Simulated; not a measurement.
# What other settings do to the phonons of CoH (Fm-3m), part 2 of 2

Wanted: the effect of changed and faulty phonon settings on CoH (Fm-3m).

DFT PBEsol, scalar-relativistic, plane waves, norm-conserving pseudopotentials.

So far. Step 2 (Zone-centre response): Before it was imposed, the acoustic sum rule was missed by 9.6e-6 eV/Å². Small misses are needed for a sound result but don't prove that mesh and cutoff are converged. The lowest optical mode is real, 748 cm⁻¹.

## (5) Test: a typed displacement of 0.08 Å

The change under test: a typed displacement of 0.08 Å. A short step drowns in force noise and a long one picks up anharmonic terms. Against the base run the input also has finite displacements, to which this key belongs, in place of linear response, in a 2×2×2 supercell.

The input, input.yaml:

```yaml
crystal:
  lattice:
    - [0.0, 1.8247842591, 1.8247842591]
    - [1.8247842591, 0.0, 1.8247842591]
    - [1.8247842591, 1.8247842591, 0.0]
  atoms:
    - { symbol: Co, position: [0.0, 0.0, 0.0], spin: 1.24 }
    - { symbol: H, position: [0.5, 0.5, 0.5] }
kpoints:
  mp_grid: { grid: [20, 20, 20] }
hamiltonian:
  xc: pbesol
  pseudopotentials: { kind: nc }
scf:
  occupations: { method: gaussian, width: 0.15 }
output:
  eigenvalues: true
magnetization:
  spin_polarized: true
phonons:
  method: fd
  supercell: [2, 2, 2]
  temperatures: { t_max: 1000, t_step: 50 }
  qpath:
    path:
      - [[0.0, 0.0, 0.0], [0.5, 0.0, 0.5], [0.625, 0.25, 0.625]]
      - [[0.375, 0.375, 0.75], [0.0, 0.0, 0.0], [0.5, 0.5, 0.5], [0.5, 0.25, 0.75], [0.5, 0.0, 0.5]]
    npoints: 10
  amplitude: 0.08
```

Started as:

```
$ dft run input.yaml --threads 4 --pin off --max-ram 7168MiB --backend cpu --events-out ev --progress --plain --runs-dir out
```

Numbers of over 12 decimals in the logs are rounded to 6 here.

Output:

```text
Engine: dft, aarch64-unknown-linux-gnu
Pseudopotentials: kind: nc
Pseudopotential: Co, nc, valence charge 17, recommended cutoff 1306.14654 eV (normal), Co.nc.paw (PseudoDojo's, or run here from an input of PseudoDojo's: the run reads no file of this project's for it)
Pseudopotential: H, nc, valence charge 1, recommended cutoff 979.609905 eV (normal), H.nc.paw (PseudoDojo's, or run here from an input of PseudoDojo's: the run reads no file of this project's for it)
Functional definition: PBEsol
  exchange = pbesol_x
  correlation = pbesol_c
Crystal: 2 atoms, lattice volume = 12.152 Å³
Basis set: ecut = 1306.14654 eV, 1291 PW (Γ), exchange–correlation on 64×64×64 points (8 copies of the dense FFT grid, shifted against one another)
Bands: 14, of which v1, the nominal top of the filled ones, is band 9 counted from 1 (8 counted from 0)
Symmetry: 48 space group operations
Space group: Fm-3m (ITA 225), of the structure as read, at distance tolerance 2.3e-5 Å
Magnetic group: BNS 225.116 (UNI 1618), of the structure as read, at distance tolerance 2.3e-5 Å
k-points: 256 of 8000
Non-local potential: Co, projectors of the file, l = 0: 2, l = 1: 2, l = 2: 2
Non-local potential: H, projectors of the file, l = 0: 2, l = 1: 1
Initial density: superposition of atomic densities (chi_scale 0.1, normalization cell)
Starting moments: Σ|m| = 1.24 μB on 1 of 2 sites
Initial wavefunctions: pseudopotential atomic-orbital guess
Functional: x = pbesol(κ = 0.804, μ = 0.123457), c = pbesol(β = 0.046)
SCF 1 converged in 9 iterations: F = -4174.447546 eV  dr2 = 5.59e-10
a single point of the input's cell can leave the moments in the input for a lower state (scf.lower_state_search): this run first made a single point of its cell. This run's own SCFs start from the density of the state that the single point found, with the moments in the input. The single point stayed on the moments in the input.
[...]
Bands: 88, of which v1, the nominal top of the filled ones, is band 72 counted from 1 (71 counted from 0)
Symmetry: 384 space group operations
k-points: 47 of 1000
[...]
Starting moments: Σ|m| = 9.92 μB on 8 of 16 sites; this step starts from the density that it was given
[...]
spin=Collinear: Kerker preconditioning applied to the charge; magnetization (m = ρ↑ − ρ↓) channel mixes plain (no charge-response kernel on spin).
[...]
SCF 2 converged in 2 iterations: F = -33395.580366 eV  dr2 = 7.03e-11
[...]
Starting moments: Σ|m| = 1.24 μB on 1 of 2 sites; this step starts from the density that it was given
[...]
SCF 3 converged in 2 iterations: F = -4174.447546 eV  dr2 = 6.51e-13
phonons: the bands overlap, so this run is a metal and interpolates without the dipole-dipole term. If the crystal is really an insulator or semiconductor, its LO-TO splitting is missing
Symmetry: 8 space group operations
k-points: 102 of 1000 (time reversal used)
[...]
spin=Collinear: Kerker preconditioning applied to the charge; magnetization (m = ρ↑ − ρ↓) channel mixes plain (no charge-response kernel on spin).
[...]
SCF 4 converged in 16 iterations: F = -33395.549362 eV  dr2 = 6.17e-11
[...]
spin=Collinear: Kerker preconditioning applied to the charge; magnetization (m = ρ↑ − ρ↓) channel mixes plain (no charge-response kernel on spin).
[...]
SCF 5 converged in 16 iterations: F = -33395.572044 eV  dr2 = 3.30e-11
the harmonic batch is solved at displacements of 0.04 Å and a dr2 threshold of 1.0e-9 eV too, to whose constants those of the typed 0.08 Å and 1.0e-9 eV are held (scf.occupations.method, Limitations)
[...]
spin=Collinear: Kerker preconditioning applied to the charge; magnetization (m = ρ↑ − ρ↓) channel mixes plain (no charge-response kernel on spin).
[...]
SCF 6 converged in 2 iterations: F = -33395.580366 eV  dr2 = 7.03e-11
[...]
spin=Collinear: Kerker preconditioning applied to the charge; magnetization (m = ρ↑ − ρ↓) channel mixes plain (no charge-response kernel on spin).
[...]
```

The job ended after 13 min (4 threads of Arm Neoverse V2, shared host; peak memory 5.9 GiB).

The run was cut off at the time limit after its SCF cycle had converged; no result of it is taken.

The program's message: “Warning: RAYON_NUM_THREADS=4 ignore”

## (6) Test: Fermi-Dirac smearing 0.25 eV

The change under test: Fermi-Dirac smearing 0.25 eV. Smearing changes how the states near the Fermi level or the gap screen a displacement. Against the base run the input also has a 2×2×2 q mesh.

input.yaml, as its differences from that of step 5:

```diff
@@ -14,5 +14,6 @@
 scf:
-  occupations: { method: gaussian, width: 0.15 }
+  occupations: { method: fermi_dirac, width: 0.25 }
 output:
   eigenvalues: true
+  populations: true
 magnetization:
@@ -20,4 +21,4 @@
 phonons:
-  method: fd
-  supercell: [2, 2, 2]
+  method: dfpt
+  qmesh: [2, 2, 2]
   temperatures: { t_max: 1000, t_step: 50 }
@@ -28,2 +29 @@
     npoints: 10
-  amplitude: 0.08
```

Output:

```text
[...]
Crystal: 2 atoms, lattice volume = 12.152 Å³
Basis set: ecut = 1306.14654 eV, 1291 PW (Γ), exchange–correlation on 64×64×64 points (8 copies of the dense FFT grid, shifted against one another)
Bands: 14, of which v1, the nominal top of the filled ones, is band 9 counted from 1 (8 counted from 0)
Symmetry: 48 space group operations
[...]
k-points: 256 of 8000
[...]
Starting moments: Σ|m| = 1.24 μB on 1 of 2 sites
[...]
SCF 1 converged in 10 iterations: F = -4174.584609 eV  dr2 = 1.51e-9
[...]
SCF iter   5: F=-4174.584609 eV  HF=-4174.584609 eV  |F-HF|=5.46e-12  |Δ(HF+E_count)|=  1.00e-11  Δρ=2.97e-7 (↑2.33e-7 ↓2.97e-7)  dr2=8.15e-12  dr2_m=1.62e-12  M=0.936 μB ∫|m|=1.024 μB  ethr=1.00e-12  ⟨swp⟩=5.4  Hψ=27159  notcnv=0
SCF 2 converged in 5 iterations: F = -4174.584609 eV  dr2 = 8.15e-12
[...]
SCF iter   1: F=—  HF=-4174.584609 eV  |F-HF|=—  |Δ(HF+E_count)|=         —  Δρ=2.97e-7 (↑2.97e-7 ↓2.43e-7)  dr2=5.07e-12  dr2_m=1.47e-12  M=0.936 μB ∫|m|=1.024 μB  β_m=0.30  ethr=3.09e-9  ⟨swp⟩=4.5  Hψ=65209  notcnv=0
eigensolver tolerance schedule: the retry pair's looser diagonalisation over-reported the residual by 109963.62 of it (diagonalisation noise at 0.12 of the residual, at the tolerance the schedule requests for it); recorded, not acted on — ethr = c·dr2/N_el stays at c = 1.0e-1
SCF iter   2: F=—  HF=-4174.584609 eV  |F-HF|=—  |Δ(HF+E_count)|=   1.66e-8  Δρ=3.54e-7 (↑3.35e-7 ↓3.54e-7)  dr2=1.27e-11  dr2_m=1.70e-12  M=0.936 μB ∫|m|=1.024 μB  β_m=0.30  ethr=1.00e-12  ⟨swp⟩=7.1  Hψ=33469  notcnv=0
SCF iter   3: F=-4174.584609 eV  HF=-4174.584609 eV  |F-HF|=1.82e-12  |Δ(HF+E_count)|=  2.65e-10  Δρ=2.91e-7 (↑2.91e-7 ↓2.87e-7)  dr2=6.83e-12  dr2_m=1.46e-12  M=0.936 μB ∫|m|=1.024 μB  ethr=1.00e-12  ⟨swp⟩=1.0  Hψ=16483  notcnv=0
SCF 3 converged in 3 iterations: F = -4174.584609 eV  dr2 = 6.83e-12
[...]
NSCF: frozen V_eff on 256 k-points
[...]
DFPT response loops at q = (0, 0, 0) (fractional): preconditioner auto → Kerker (q_TF=auto, 2.913 Å⁻¹) (partly filled bands, converged f_vac=0.000); β = 1.00, the filter's whole step (`scf.mixing.beta` (0.30) is not read by the response loops under this deck's `scf.mixing.preconditioner`; to damp them name `kerker` or `kerker_dos`, under which they read `scf.mixing.beta`, and type it under 1.00, their step now; both keys bind the ground state too); Broyden in place of MSR1
[...]
phonons.qmesh, q = [0.0000, 0.0000, -0.5000]: its response loops start from zero, take more passes and end by a threshold: the memory limit or budget leaves too little room for the subspace of the ground state's own states beside the solves, or none could be made (phonons.method)
[...]
SCF converged after 5 iterations
Magnetization: 0.9359 μB (9.4679 up, 8.5321 down)
Absolute magnetization: 1.0244 μB (∫|ρ↑−ρ↓|)
[...]
Per-site moments (μB) at R_I (Å): [(0.918885, 0.752724), (-0.015617, 0.752724)]
Free energy (F): -4174.584609 eV
[...]
Internal energy: -4174.266505 eV  (E = F + TS)
E sigma→0 (E₀):  -4174.425557 eV
Entropy (-TS):   -0.318104 eV (-159.052 meV/atom)
Fermi energy:    18.658622 eV
[...]
--- Band table (eV; the first three rows and the last of 512) ---
  k-point 0 ↑: bands = [... 5 lower, 16.1092, 16.1092, 16.1092, 17.1925, 17.1925, 34.0099, 39.3448, 40.0622, ... 1 higher]
  k-point 1 ↑: bands = [... 5 lower, 16.0781, 16.1317, 16.1317, 17.1781, 17.1781, 33.5056, 39.0146, 40.0149, ... 1 higher]
  k-point 2 ↑: bands = [... 5 lower, 15.9864, 16.1908, 16.1908, 17.1441, 17.1441, 32.2717, 38.0169, 39.8955, ... 1 higher]
  k-point 255 ↓: bands = [... 5 lower, 15.9668, 15.9668, 17.7931, 19.3496, 22.8582, 24.6842, 24.6842, 27.4325, ... 1 higher]
--- Phonons (Γ-DFPT): 2 representative perturbations + reference (Σ response iterations 5) ---
  ASR residual: 9.627e-4 → 0.000e0 eV/Å²; symmetrization residual: 5.616e-7 eV/Å²
  ASR residual per site (eV/Å²): 9.63e-4 1.30e-5
  Γ frequencies (cm⁻¹): 0.00 0.00 0.00 746.97 746.97 746.97
--- Phonons (arbitrary-q DFPT): 3 irreducible q on the 2×2×2 mesh ---
  q = [0.0000, 0.0000, 0.0000] (star 1, of the zone-centre solve; hermiticity 5.52e-7, symmetrization 4.02e-14): -0.00 -0.00 0.00 746.97 746.97 746.97
  q = [0.0000, 0.0000, -0.5000] (star 4, 2 solved perturbations on 2112 of 8000 k-point pairs; hermiticity 3.10e-13, symmetrization 9.81e-13): 174.04 174.04 285.94 834.74 834.74 873.47
  q = [0.0000, -0.5000, -0.5000] (star 3, 4 solved perturbations in 3614 linear systems a pass and spin channel, the states on 1166 of 8000 k-point pairs; hermiticity 6.78e-9, symmetrization 6.69e-13, the responses' own estimated error 6.0e-6 eV/Å²): 199.86 199.86 233.54 788.69 788.69 899.15
  sum rule: each row above includes the acoustic sum rule's correction from the zone centre's row sums; it moved no ω² by more than (2.11 cm⁻¹)²
  mesh force constants: q→R imaginary residual 1.33e-17; ASR residual 9.627e-4 → 0.000e0 eV/Å²; symmetrization residual 2.591e-15 eV/Å²
  interpolated dispersion: 62 rows × 6 modes
  density of states and harmonic sums: on the 30×30×30 q-mesh, interpolated from the force constants of a 2×2×2 supercell (no non-analytic term)
  largest difference from the sums on the solved wave vectors: F 5.85e-2 eV, S 9.08e-5 and C_V 3.23e-5 eV/K
  zero-point energy: 0.190599 eV/cell   skipped modes (ω ≤ 0): 3   left out of the sums: 1.85e-5 of the cell's modes: C_V's classical limit lies that fraction below 3 k_B per atom; for a crystal, a wire or a layer, F and S can be off by more, and a phonons.interpolated_qmesh denser along its periods is the remedy for the sampling
--- Löwdin populations: 2 sites ---
  site symbol       q [e]    m [muB]
     0     Co     16.5968     0.9725
     1      H      1.2082    -0.0070
  spilling = 0.010835 (of n_electrons = 18.000000)
```

Run time: 6.2 min. Hardware: 4 threads; peak memory 5 GiB; 24 min of CPU time.

This step gave:

| Item | Value |
| --- | --- |
| magnetization | 0.9359 μB |
| absolute magnetization | 1.024 μB |
| site moments | 0.9189, -0.01562 μB |
| sum-rule residual before enforcement | 9.63e-4 eV/Å² |
| lowest frequency on the path | 0 cm⁻¹ |
| highest frequency on the path or at a solved wavevector | 899.1 cm⁻¹ |
| mean frequency | 512.5 cm⁻¹ |
| highest optical mode at the zone centre (no LO-TO term) | 747.0 cm⁻¹ |
| lowest optical zone-centre mode | 747.0 cm⁻¹ |
| lowest mode on the q mesh (acoustic modes at Γ apart) | 174.0 cm⁻¹ |
| edges of the widest gap between branches, on path and mesh | 285.9, 747 cm⁻¹ |

Frequencies (cm⁻¹) solved at each irreducible wavevector; negative means imaginary. Frequencies by wavevector, by row:

| q in reciprocal lattice units | star | mode 1 | mode 2 | mode 3 | mode 4 | mode 5 | mode 6 |
| --- | --- | --- | --- | --- | --- | --- | --- |
| 0 0 0 | 1 | 0 | 0 | 0 | 747 | 747 | 747 |
| 0 0 -0.5 | 4 | 174 | 174 | 285.9 | 834.7 | 834.7 | 873.5 |
| 0 -0.5 -0.5 | 3 | 199.9 | 199.9 | 233.5 | 788.7 | 788.7 | 899.1 |

Patterns of degenerate modes are one choice out of their space. The modes at Γ (shares of kinetic energy by element, %):

```csv
mode,frequency (cm⁻¹),symmetry,Co %,H %
1,0.0,acoustic,98,2
2,0.0,acoustic,98,2
3,0.0,acoustic,98,2
4,747.0,T1u,2,98
5,747.0,T1u,2,98
6,747.0,T1u,2,98
```

With Fermi-Dirac smearing 0.25 eV the modes at Γ move by up to 1.5 cm⁻¹.

## (7) Summary of results

| Item | Value |
| --- | --- |
| highest optical mode at the zone centre (no LO-TO term), base | 748 cm⁻¹ |
| lowest optical zone-centre mode, base | 748 cm⁻¹ |
| highest optical mode at the zone centre (no LO-TO term), Fermi-Dirac smearing 0.25 eV | 747 cm⁻¹ |
| lowest optical zone-centre mode, Fermi-Dirac smearing 0.25 eV | 747 cm⁻¹ |

What this shows: With field response on the run ended with an error: a field response asked of a metal. With symmetry off the run was stopped at its time limit after 563 s, which says nothing on the setting. With a typed displacement of 0.08 Å the run was stopped at its time limit after 750 s, which says nothing on the setting. With Fermi-Dirac smearing 0.25 eV the modes at Γ move by up to 1.5 cm⁻¹. The ferromagnetic order comes from parallel starting moments and need not be the ground state. With no gap, or one that is small against the smearing, the frequencies hang on the k mesh and the smearing, most of all near Kohn anomalies. These are harmonic frequencies at zero temperature: anharmonic shifts, linewidths and thermal expansion are left out.

[Logs are printed without paths, hosts, clocks, repeated set-up lines and the standing remarks that a program may print on its own settings, such as how far it seeks lower states.]

[Hosts, paths, dates, database ids (printed as entryN), source tags and the programs' standing remarks are cut or masked in the printed files.]
